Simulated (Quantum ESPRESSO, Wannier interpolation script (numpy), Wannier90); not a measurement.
# Pt: cost and accuracy of the Hall conductivities, part 2 of 2

Aim: repeat the whole chain for Pt with tighter settings, and see what each step buys.

Quantum ESPRESSO and Wannier90; PBE, plane waves, spinors with spin–orbit coupling; Wannier interpolation.

So far, spin Hall conductivity: step 6 (sums over the zone) 2160.

**9. Sums over the zone**

Level of this step: Wannier interpolation of PBE plane-wave DFT on spinors with spin-orbit coupling, PseudoDojo norm-conserving fully relativistic potentials; rigid bands, intrinsic parts (Wannier interpolation script (numpy)).

The same sums are made on Wannier90's model.

Input file berry.in:

```
seed = w
model = wannier90
reduce_mesh = true
fermi_energy = 23.64831
temperature = 300
threads = 8
electrons = 10
meshes = 42 42 42  90 90 90  138 138 138
outer_window = 13.17 64.78
frozen_window = 13.17 26.65
l_leaves_out = 2  # p shells of the metals
broadening = 0.1
```

Command:

```bash
$ python berry.py berry.in
```

What it wrote:

```text
Wannier interpolation of Berry-phase quantities

 bands 38, functions 18, k-points 216 (6 6 6), neighbours 8
 states in the outer window: 32 to 36; frozen: 10 to 12
 subspace: Omega_I = 14.1004 A^2 [...]; least singular value of the projections 1.25e-01; [...]; share on the trial orbitals 0.9937
 total spread 24.2622 A^2
   n      centre (A)                     spread (A^2)
   1    0.0000    0.0000    0.0000     1.8527
   2    0.0000    0.0000    0.0000     1.8527
   3    0.0000    0.0000    0.0000     2.0564
   4    0.0000    0.0000    0.0000     2.0564
   5    0.0000    0.0000    0.0000     2.0564
   6    0.0000    0.0000    0.0000     2.0564
[...]
sums are averaged over 96 operations of the point group (48 with time reversal)
 Fermi level of the model for 10 electrons at 300 K: 23.6713 eV (+23 meV from the typed one)
 model ready after 2 s

 anomalous Hall conductivity at the Fermi level (S/cm)
   mesh            T = 0: yz          zx          xy    |  T: yz          zx          xy       seconds   points summed
   42   42   42          0.0         0.0         0.0  |         0.0         0.0         0.0       4.8     74088
   90   90   90          0.0         0.0         0.0  |         0.0         0.0         0.0       1.8     25920
  138  138  138          0.0         0.0         0.0  |         0.0         0.0         0.0       5.2     78624
 mesh 42 42 42: spin Hall z:xy x:yz y:zx    2162.1    2162.1    2162.1; orbital    1542.6    1542.6    1542.6; Nernst   0.000   0.000   0.000
 mesh 90 90 90: spin Hall z:xy x:yz y:zx    2161.5    2161.5    2161.5; orbital    1541.8    1541.8    1541.8; Nernst   0.000   0.000   0.000
 mesh 138 138 138: spin Hall z:xy x:yz y:zx    2162.0    2162.0    2162.0; orbital    1542.2    1542.2    1542.2; Nernst   0.000   0.000   0.000
 largest part removed by the averaging on the shifted mesh 42 42 42 (noise of model and mesh): ahc 0, shc 1, ohc 1

 at the Fermi level, T = 300 K: states below 10.000, density of states 1.742 /eV a cell
[...]
plasma energies xx yy zz (eV):    7.523    7.523    7.523
[...]
spin Hall conductivity ((hbar/e) S/cm); rows current, columns field
   x         0.0        0.0        0.0
             0.0        0.0     2162.0
             0.0    -2162.0        0.0
   y         0.0        0.0    -2162.0
             0.0        0.0        0.0
          2162.0        0.0        0.0
   z         0.0     2162.0        0.0
         -2162.0        0.0        0.0
             0.0        0.0        0.0
 orbital (atom-centred) Hall conductivity ((hbar/e) S/cm); rows current, columns field
   x         0.0        0.0        0.0
             0.0        0.0     1542.2
             0.0    -1542.2        0.0
   y         0.0        0.0    -1542.2
             0.0        0.0        0.0
          1542.2        0.0        0.0
   z         0.0     1542.2        0.0
         -1542.2        0.0        0.0
             0.0        0.0        0.0
[...]
done after 14 s
```

Elapsed: 14 s, on 8 threads of Arm Neoverse V2, shared host; peak memory 0.27 GiB.

Counting electrons on the dense mesh moves the Fermi energy by +23 meV from the typed one; the mesh and smearing of the self-consistent run and the miss of the model all enter. All sums of the script use the moved value.

The model follows the run's bands within 1.5 eV of the Fermi energy to 5.5 meV r.m.s. and 24 meV at worst, inside the 50 and 400 meV that were set as limits.

On the meshes from coarse to fine the spin Hall component z:xy at 300 K reads 2162, 2162 and 2162 (hbar/e) S/cm. The last step changes it by under 1 %, so at the Fermi energy the sum has settled for this model.

**10. The state with spin–orbit coupling, Quantum ESPRESSO**

The chain is run anew with the cutoff, the self-consistent mesh, the Wannier mesh and the top of the frozen window raised together, so their effects aren't told apart.

Input file scf.in:

```
&control
  calculation = 'scf', prefix = 'w', outdir = './tmp', pseudo_dir = './pseudo'
/
&system
  ibrav = 0, nat = 1, ntyp = 1
  ecutwfc = 84
  occupations = 'smearing', smearing = 'fd', degauss = 0.003675
  nbnd = 29
  noncolin = .true., lspinorb = .true.
/
&electrons
  conv_thr = 1e-09, mixing_beta = 0.4, mixing_mode = 'plain', electron_maxstep = 100
/
CELL_PARAMETERS angstrom
 0.00000000 1.96090000 1.96090000
 1.96090000 0.00000000 1.96090000
 1.96090000 1.96090000 0.00000000
ATOMIC_SPECIES
 Pt 1.0 Pt.upf
ATOMIC_POSITIONS crystal
 Pt 0.00000000 0.00000000 0.00000000
K_POINTS automatic
 12 12 12 0 0 0
```

Command:

```bash
$ OMP_NUM_THREADS=1 mpirun -n 8 pw.x -nk 8 -in scf.in > scf.out
```

What it wrote:

```text
[excerpt: banner, timings and solver notes left out]
[banner, memory and clock lines left out]
     bravais-lattice index     =            0
     lattice parameter (alat)  =       5.2405  a.u.
     unit-cell volume          =     101.7637 (a.u.)^3
     number of atoms/cell      =            1
     number of atomic types    =            1
     number of electrons       =        18.00
     number of Kohn-Sham states=           29
[...]
The total energy is F=E-TS. E is the sum of the following terms:
     one-electron contribution =     -51.50272010 Ry
     hartree contribution      =      38.03252920 Ry
     xc contribution           =     -47.71795323 Ry
     ewald contribution        =    -200.44119180 Ry
     convergence has been achieved in   8 iterations
     XML data file, charge density, pseudopotentials, collected wavefunctions
                                        0.00s GPU  (     308 calls)
                                        0.00s GPU  (     308 calls)
[key lines of the parts left out:]
!    total energy              =    -261.63020499 Ry
the Fermi energy is    23.6710 ev
```

It took 7.9 s on 8 MPI ranks; 63 s of CPU time.

This step gave:

```yaml
fermi_energy: 23.67 eV
```

The run, held to time reversal, converged; its Fermi energy lies at 23.67 eV on this program's zero.

Against the run before, the free energy moves by -8.9 meV an atom.

**11. Wannier90**

Wannier90 is run for this member, with no localisation steps.

Input file w.win:

```
num_wann = 18
num_bands = 38
exclude_bands = 1-8
dis_win_max = 64.78
dis_froz_max = 27.67
dis_num_iter = 100
dis_conv_tol = 1e-7
dis_mix_ratio = 0.8
num_iter = 0
conv_tol = 1e-6
conv_window = 4
num_print_cycles = 50
guiding_centres = true
spinors = true
spn_formatted = true
write_u_matrices = true
begin projections
f=0.000000,0.000000,0.000000:s;p;d
end projections
begin unit_cell_cart
ang
 0.00000000 1.96090000 1.96090000
 1.96090000 0.00000000 1.96090000
 1.96090000 1.96090000 0.00000000
end unit_cell_cart
begin atoms_frac
Pt 0.00000000 0.00000000 0.00000000
end atoms_frac
mp_grid = 7 7 7
begin kpoints
 0.0000000000 0.0000000000 0.0000000000
 0.0000000000 0.0000000000 0.1428571429
 0.0000000000 0.0000000000 0.2857142857
 ... (the rest of the uniform mesh)
end kpoints
```

Command:

```bash
$ OMP_NUM_THREADS=1 mpirun -n 8 wannier90.x w > wannier90.out
```

What it wrote:

```text
[excerpt: banners, tables of k-points and intermediate centres left out]
                                    SYSTEM
                                    ------
                              Lattice Vectors (Ang)
                    a_1     0.000000   1.960900   1.960900
                    a_2     1.960900   0.000000   1.960900
                    a_3     1.960900   1.960900   0.000000
                   Unit Cell Volume:      15.07983  (Ang^3)
                        Reciprocal-Space Vectors (Ang^-1)
                    b_1    -1.602118   1.602118   1.602118
[...]
 All done: wannier90 exiting
```

Numbers from this step:

| Quantity | Value |
| --- | --- |
| gauge-invariant spread | 14.56 Å² |
| diagonal spread | 0.002132 Å² |
| off-diagonal spread | 10.59 Å² |
| total spread | 25.15 Å² |

Interpolated by postw90 (geninterp) along a path through the zone, the model misses the run's bands near the Fermi energy by 12 meV r.m.s. (69 meV at most).

**12. Berry-phase sums**

The same sums are made on Wannier90's model.

Input file berry.in:

```
seed = w
model = wannier90
reduce_mesh = true
fermi_energy = 23.67103
temperature = 300
threads = 8
electrons = 10
meshes = 42 42 42  91 91 91  140 140 140
outer_window = 13.17 64.78
frozen_window = 13.17 27.67
l_leaves_out = 2  # p shells of the metals
broadening = 0.1
```

Command:

```bash
$ python berry.py berry.in
```

What it wrote:

```text
Wannier interpolation of Berry-phase quantities

 bands 38, functions 18, k-points 343 (7 7 7), neighbours 8
 states in the outer window: 32 to 36; frozen: 10 to 12
 subspace: Omega_I = 14.5640 A^2 [...]; least singular value of the projections 1.25e-01; [...]; share on the trial orbitals 0.9938
 total spread 25.1530 A^2
   n      centre (A)                     spread (A^2)
   1    0.0000    0.0000    0.0000     1.9417
   2    0.0000    0.0000    0.0000     1.9417
   3    0.0000    0.0000    0.0000     2.1679
   4    0.0000    0.0000    0.0000     2.1679
   5    0.0000    0.0000    0.0000     2.1679
   6    0.0000    0.0000    0.0000     2.1679
[...]
sums are averaged over 96 operations of the point group (48 with time reversal)
 Fermi level of the model for 10 electrons at 300 K: 23.6749 eV (+4 meV from the typed one)
 model ready after 3 s

 anomalous Hall conductivity at the Fermi level (S/cm)
   mesh            T = 0: yz          zx          xy    |  T: yz          zx          xy       seconds   points summed
   42   42   42          0.0         0.0         0.0  |         0.0         0.0         0.0       4.7     74088
   91   91   91          0.0         0.0         0.0  |         0.0         0.0         0.0       2.0     28812
  140  140  140          0.0         0.0         0.0  |         0.0         0.0         0.0       5.6     87808
 mesh 42 42 42: spin Hall z:xy x:yz y:zx    2165.5    2165.5    2165.5; orbital    1536.0    1536.0    1536.0; Nernst   0.000   0.000   0.000
 mesh 91 91 91: spin Hall z:xy x:yz y:zx    2165.5    2165.5    2165.5; orbital    1535.6    1535.6    1535.6; Nernst   0.000   0.000   0.000
 mesh 140 140 140: spin Hall z:xy x:yz y:zx    2165.0    2165.0    2165.0; orbital    1535.2    1535.2    1535.2; Nernst   0.000   0.000   0.000
 largest part removed by the averaging on the shifted mesh 42 42 42 (noise of model and mesh): ahc 0, shc 1, ohc 1

 at the Fermi level, T = 300 K: states below 10.000, density of states 1.733 /eV a cell
[...]
plasma energies xx yy zz (eV):    7.517    7.517    7.517
[...]
spin Hall conductivity ((hbar/e) S/cm); rows current, columns field
   x         0.0        0.0        0.0
             0.0        0.0     2165.0
             0.0    -2165.0        0.0
   y         0.0        0.0    -2165.0
             0.0        0.0        0.0
          2165.0        0.0        0.0
   z         0.0     2165.0        0.0
         -2165.0        0.0        0.0
             0.0        0.0        0.0
 orbital (atom-centred) Hall conductivity ((hbar/e) S/cm); rows current, columns field
   x         0.0        0.0        0.0
             0.0        0.0     1535.2
             0.0    -1535.2        0.0
   y         0.0        0.0    -1535.2
             0.0        0.0        0.0
          1535.2        0.0        0.0
   z         0.0     1535.2        0.0
         -1535.2        0.0        0.0
             0.0        0.0        0.0
[...]
done after 15 s
```

Run time: 15 s. Hardware: 8 threads; peak memory 0.4 GiB; 1.7 min of CPU time.

The model follows the run's bands within 1.5 eV of the Fermi energy to 12 meV r.m.s. and 69 meV at worst, inside the 50 and 400 meV that were set as limits.

On the meshes from coarse to fine the spin Hall component z:xy at 300 K reads 2166, 2166 and 2165 (hbar/e) S/cm. The last step changes it by under 1 %, so at the Fermi energy the sum has settled for this model.

**13. Side by side**

```tsv
run	spin Hall conductivity ((hbar/e) S/cm)	miss along the path near the Fermi energy, r.m.s. (eV)
857.2 eV, SCF 7×7×7, Wannier 5×5×5	2160	0.0318
966 eV, SCF 9×9×9, Wannier 6×6×6	2162	0.0055
1142.9 eV, SCF 12×12×12, Wannier 7×7×7	2165	0.0115
```

The runs together, line z:xy. The spin Hall conductivity, z:xy by shift of the Fermi energy, zero at the neutral filling; values in (hbar/e) S/cm:

```tsv
shift of the Fermi energy (eV)	857.2 eV, SCF 7×7×7, Wannier 5×5×5	966 eV, SCF 9×9×9, Wannier 6×6×6	1142.9 eV, SCF 12×12×12, Wannier 7×7×7
-1.50	-475	-423	-410
-1.35	-217	-166	-147
-1.20	-50.5	5.3	24.6
-1.05	123	187	204
-0.95	252	306	315
-0.80	432	462	465
-0.65	627	657	664
-0.50	844	865	871
-0.35	1115	1114	1127
-0.20	1590	1593	1610
-0.05	2069	2081	2089
0.00	2160	2162	2165
0.05	2194	2186	2186
0.20	2095	2081	2080
0.35	1880	1865	1866
0.50	1619	1610	1613
0.65	1364	1367	1372
0.80	1135	1148	1154
0.95	920	932	940
1.05	826	834	839
1.20	724	731	735
1.35	644	651	656
1.50	578	587	590
```

**14. Summary of results**

```yaml
spin_hall_conductivity_z_xy_857p2_ev_scf_7x7x7_wannier_5x5x5: 2160 (hbar/e) S/cm
spin_hall_conductivity_z_xy_966_ev_scf_9x9x9_wannier_6x6x6: 2162 (hbar/e) S/cm
spin_hall_conductivity_z_xy_1142p9_ev_scf_12x12x12_wannier_7x7x7: 2165 (hbar/e) S/cm
```

What this shows: From the first to the last of the runs compared the spin Hall conductivity goes from 2160 to 2165 (hbar/e) S/cm; the last two runs agree within 1 %. Only the intrinsic part is computed; wherever there are carriers, scattering adds side-jump and skew parts of either sign.

[Logs and program files are shortened in this print: banners, set-up blocks, solver, clock and traceback lines can be left out without a mark of their own.]

[Logs are printed without paths, hosts, clocks, repeated set-up lines and the standing remarks that a program may print on its own settings, such as how far it seeks lower states.]

[Hosts, paths, dates, database ids (printed as entryN), source tags and the programs' standing remarks are cut or masked in the printed files.]

[Where a cell is said to come from a database of computed structures, the database is the Materials Project.]

[Lattice constants of own cells that a recipe calls measured were typed without a cited source.]

[This study's Quantum ESPRESSO runs used version 7.5.]
